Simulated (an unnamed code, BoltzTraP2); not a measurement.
# Carriers in BN, part 2 of 4

How do electrons and holes move in BN? Find the band edges, their curvature and the transport coefficients against doping.

unnamed code; DFT PBE, scalar-relativistic, plane waves, PAW.

So far, gap on the ground-state mesh (eV): step 2 (a first look on a coarse mesh) 5.21; step 3 (relaxing cell and atoms, k-mesh 12×12×6, smearing width 0.02 eV) 5.23. The relaxed cell has a = 2.555, c = 4.225 Å (conventional setting).

## Step 5: Band mesh and path

A mesh of 24×24×12 points at fixed density shows where the extrema lie and feeds the interpolation.

input.yaml

```yaml
crystal:
  lattice:
    - [2.5545414622, 0.0, 0.0]
    - [-1.2772707311, 2.2122978012, 0.0]
    - [0.0, 0.0, 4.2245536798]
  atoms:
    - { symbol: B, position: [0.6666666667, 0.3333333333, 0.9998056316] }
    - { symbol: B, position: [0.3333333333, 0.6666666667, 0.4998056316] }
    - { symbol: "N", position: [0.6666666667, 0.3333333333, 0.6251943684] }
    - { symbol: "N", position: [0.3333333333, 0.6666666667, 0.1251943684] }
kpoints:
  mp_grid: { grid: [12, 12, 6] }
  band_path:
    path:
      - [[0.0, 0.0, 0.0], [0.5, 0.0, 0.0], [0.33333333, 0.33333333, 0.0], [0.0, 0.0, 0.0], [0.0, 0.0, 0.5], [0.5, 0.0, 0.5], [0.33333333, 0.33333333, 0.5], [0.0, 0.0, 0.5]]
      - [[0.5, 0.0, 0.5], [0.5, 0.0, 0.0]]
      - [[0.33333333, 0.33333333, 0.5], [0.33333333, 0.33333333, 0.0]]
    npoints: 8
hamiltonian:
  xc: pbe
scf:
  occupations: { method: gaussian, width: 0.01 }
  n_extra_bands: 10
output:
  eigenvalues: true
  boltztrap: { nscf_kmesh: [24, 24, 12] }
checkpoint:
  read: start.run
  write: ck
  compress: false
  write_wavefunctions: false
  write_every: 100000
```

Command:

```console
dft run input.yaml --threads 2 --pin off --max-ram 5120MiB --backend cpu --events-out ev --progress --plain --runs-dir out
```

Numbers of over 12 decimals in the logs are rounded to 6 here.

The log of the run:

```text
Warning: checkpoint.read: basis.xc_grid differs: saved 2, current 1 (points along each axis for each point of the dense box; where the key is left out runs that use forces, runs that use the stress, dielectric runs by a finite field, finite-displacement phonons, runs of phonons.displacement_patterns under a GGA or a meta-GGA, phonons by method: dfpt, dielectric runs by the response, runs on support functions, runs on [...]
[...]
Crystal: 4 atoms, lattice volume = 23.875 Å³
Basis set: ecut = 420 eV, 465 PW (Γ)
Bands: 18, of which v1, the nominal top of the filled ones, is band 8 counted from 1 (7 counted from 0)
Symmetry: 12 space group operations
[...]
k-points: 76 of 864 (time reversal used)
[...]
SCF iter   6: F=-1084.482885 eV  HF=-1084.482885 eV  |F-HF|=2.27e-13  |Δ(HF+E_count)|=  4.55e-13  Δρ=1.69e-10  dr2=2.54e-18  ethr=1.00e-12  ⟨swp⟩=1.0  Hψ=3040  notcnv=0
SCF 1 converged in 6 iterations: F = -1084.482885 eV  dr2 = 2.54e-18
[...]
NSCF: frozen V_eff on 75 k-points
[...]
SCF converged after 6 iterations
Free energy (F): -1084.482885 eV
[...]
Internal energy: -1084.482885 eV  (E = F + TS)
E sigma→0 (E₀):  -1084.482885 eV
Fermi energy:    13.778683 eV
[...]
--- Band table (eV; the first three rows and the last of 76) ---
  k-point 0: bands = [... 4 lower, 9.0629, 10.9047, 11.1651, 11.1651, 19.5102, 19.5102, 19.7232, 20.5631, ... 6 higher]
  k-point 1: bands = [... 4 lower, 9.1791, 10.0146, 10.9906, 10.9906, 19.7080, 19.7080, 20.0907, 20.5628, ... 6 higher]
  k-point 2: bands = [... 4 lower, 9.5108, 9.5108, 10.5459, 10.5459, 20.2571, 20.2571, 20.4834, 20.5655, ... 6 higher]
  k-point 75: bands = [... 4 lower, 3.5219, 3.5219, 8.1659, 8.1659, 20.4226, 20.4226, 21.3259, 21.3259, ... 6 higher]
```

It took 6.4 s on 2 threads of Arm Neoverse V2, shared host; peak memory 0.3 GiB; 13 s of CPU time.

Electronic bands along the path, in eV, zero at the Fermi level of the run; v1 is the highest filled band, c1 the lowest empty one:

```
    point      v4      v3     v2     v1    c1     c2     c3     c4
        Γ   -4.72   -2.87  -2.61  -2.61  5.73   5.73   5.94   6.78
  halfway   -6.39   -6.35  -4.21  -3.75  4.66   6.73   7.44   8.26
        M   -9.46   -7.55  -6.97  -4.71  4.08   5.34   7.96   8.78
  halfway   -9.09   -9.03  -7.16  -6.18  3.79   6.71   9.06  10.30
        K   -9.77   -7.99  -7.98  -7.98  2.61  10.75  10.75  11.21
  halfway   -8.24   -6.23  -4.77  -4.55  5.74   6.29   7.64   8.83
        Γ   -4.72   -2.87  -2.61  -2.61  5.73   5.73   5.94   6.78
  halfway   -4.46   -4.46  -2.99  -2.99  6.17   6.17   6.56   6.79
        A   -3.78   -3.78  -3.78  -3.78  6.79   6.79   7.27   7.27
  halfway   -6.65   -6.65  -5.25  -5.25  5.26   5.26   8.61   8.61
        L   -6.34   -6.34  -6.15  -6.15  3.95   3.95   7.37   7.37
  halfway   -8.29   -8.29  -5.77  -5.77  5.34   5.34   8.31   8.31
        H  -10.26  -10.26  -5.61  -5.61  6.64   6.64   7.55   7.55
  halfway   -6.87   -6.87  -6.05  -6.05  6.20   6.20   8.07   8.07
        A   -3.78   -3.78  -3.78  -3.78  6.79   6.79   7.27   7.27
jump to L   -6.34   -6.34  -6.15  -6.15  3.95   3.95   7.37   7.37
  halfway   -8.05   -7.22  -6.07  -5.25  4.20   4.21   8.35   9.06
        M   -9.46   -7.55  -6.97  -4.71  4.08   5.34   7.96   8.78
jump to H  -10.26  -10.26  -5.61  -5.61  6.64   6.64   7.55   7.55
  halfway  -10.78   -8.80  -6.62  -6.62  4.16   8.22   8.22  10.43
        K   -9.77   -7.99  -7.98  -7.98  2.61  10.75  10.75  11.21
```

The electronic bands as a text plot (rows in eV, shown from -10.6 to 6.8 only):

```
    6.4 |+++++     +      +++++++++ +         +++  ++++      +
    5.7 |+    +++ +       +++++++    +       +   ++
    5.0 | +++    +      ++            ++    +               + +
    4.2 |    ++++++                     ++++             ++++
    3.5 |          +   +                                 +     +
    2.8 |           +++                                         +
    2.1 |
    1.3 |
    0.6 |
   -0.1 |
   -0.8 |
   -1.6 |
   -2.3 |                     **
   -3.0 |***                ******
   -3.7 | ***              **   * **                   **
   -4.5 |   *****         *   **** ***                **    *
   -5.2 |*** *   *      ** * *      * *              **   **
   -5.9 | **  *   **    *** *    *   * **************    **  **
   -6.6 |   ** ***     *   **         ******       ***   * **
   -7.4 |  * ******** * **        *         *            ****  *
   -8.1 |            * *  **       ***            *  **** *     *
   -8.8 |   * *   *** *               *      *   *         *  **
   -9.5 |      **** ** ****                   * *  **       *
  -10.3 |    * *****  ****             *       *  *         ** **
         Γ      M    K        Γ   A       L    H       A|L M|H  K
```

The path shows an indirect gap of 5.23 eV (valence top at Γ, conduction bottom at K). The least direct gap is 8.23 eV.

## Step 6: Curvature at the band edges

Central differences along 13 directions give the curvature at each extremum. Two step lengths are used, which the caption names.

input.yaml, the sections that differ from step 5:

```yaml
kpoints:
  mp_grid: { grid: [12, 12, 6] }
output:
  eigenvalues: true
  eigenstates:
    kpoints:
      - [0.333333333, 0.333333333, 0.0]
      - [0.336585877, 0.331707062, 0.0]
      - [0.333333333, 0.336150118, 0.0]
      - [0.333333333, 0.333333333, 0.005378869]
      - [0.335633229, 0.334175153, 0.0]
      - [0.335633229, 0.330191618, 0.0]
      - [0.335633229, 0.332183386, 0.003803435]
      - [0.335633229, 0.332183386, -0.003803435]
      [... 98 more points cut here ...]
# crystal, hamiltonian, scf, checkpoint: as in step 5
```

The log of the run:

```text
[...]
Crystal: 4 atoms, lattice volume = 23.875 Å³
Basis set: ecut = 420 eV, 465 PW (Γ)
Bands: 18, of which v1, the nominal top of the filled ones, is band 8 counted from 1 (7 counted from 0)
Symmetry: 12 space group operations
[...]
k-points: 76 of 864 (time reversal used)
[...]
SCF iter   6: F=-1084.482885 eV  HF=-1084.482885 eV  |F-HF|=2.27e-13  |Δ(HF+E_count)|=  4.55e-13  Δρ=1.69e-10  dr2=2.54e-18  ethr=1.00e-12  ⟨swp⟩=1.0  Hψ=3040  notcnv=0
SCF 1 converged in 6 iterations: F = -1084.482885 eV  dr2 = 2.54e-18
[...]
SCF converged after 6 iterations
Free energy (F): -1084.482885 eV
[...]
Internal energy: -1084.482885 eV  (E = F + TS)
E sigma→0 (E₀):  -1084.482885 eV
Fermi energy:    13.778683 eV
[...]
--- Band table (eV; the first three rows and the last of 76) ---
  k-point 0: bands = [... 4 lower, 9.0629, 10.9047, 11.1651, 11.1651, 19.5102, 19.5102, 19.7232, 20.5631, ... 6 higher]
  k-point 1: bands = [... 4 lower, 9.1791, 10.0146, 10.9906, 10.9906, 19.7080, 19.7080, 20.0907, 20.5628, ... 6 higher]
  k-point 2: bands = [... 4 lower, 9.5108, 9.5108, 10.5459, 10.5459, 20.2571, 20.2571, 20.4834, 20.5655, ... 6 higher]
  k-point 75: bands = [... 4 lower, 3.5219, 3.5219, 8.1659, 8.1659, 20.4226, 20.4226, 21.3259, 21.3259, ... 6 higher]
```

Elapsed: 2.8 s, on 2 threads; peak memory 0.28 GiB.

Numbers from this step:

```
gap                             : 5.227 eV
least direct gap at the extrema : 8.345 eV
```

Principal masses from central differences at 0.008 and 0.03 1/Å; none where several bands meet, where no mass tensor could be fitted or where the gap at the point is too small for a parabola. Band extrema:

```
      band  point      k1      k2  k3  valleys in the zone  degeneracy  E - E_VBM (eV)  direct gap there (eV)  m1 (m_e)  m2 (m_e)  m3 (m_e)  DOS mass of one valley (m_e)  conductivity mass (m_e)  non-parabolicity (1/eV)
conduction      K  0.3333  0.3333   0                    2           1           5.227                  10.59     0.307     0.514     0.514                         0.433                     0.42                        -
   valence      Γ       0       0   0                    1           2               0                  8.345         -         -         -                             -                        -                        -
```

Cartesian directions of the cell. Directional masses, by row:

```
      band  point  branch from the edge  offset from the edge (eV)  m along 100 (m_e)  m along 010 (m_e)  m along 001 (m_e)  m along 110 (m_e)  m along 101 (m_e)  m along 011 (m_e)  m along 111 (m_e)
conduction      K                     1                          0              0.514              0.514              0.307              0.514              0.385              0.385               0.42
   valence      Γ                     1                          0               1.35               1.35               1.28               1.35               1.32               1.32               1.33
   valence      Γ                     2                          0              0.355              0.355               1.28              0.355              0.557              0.557              0.468
```

The band alignment (eV, zero at the valence-band maximum):

```
              energy (eV)
conduction K         5.23
   valence Γ         0.00
   valence Γ         0.00
```

The refined gap is 5.227 eV, within a few meV of the value on the ground-state mesh.

(Part 2 of 4 ends here.)

[Launcher and loader lines and one remark on files are left out of these logs.]

[Logs are printed without paths, hosts, clocks, repeated set-up lines and the standing remarks that a program may print on its own settings, such as how far it seeks lower states.]

[Hosts, paths, dates, database ids (printed as entryN), source tags and the programs' standing remarks are cut or masked in the printed files.]
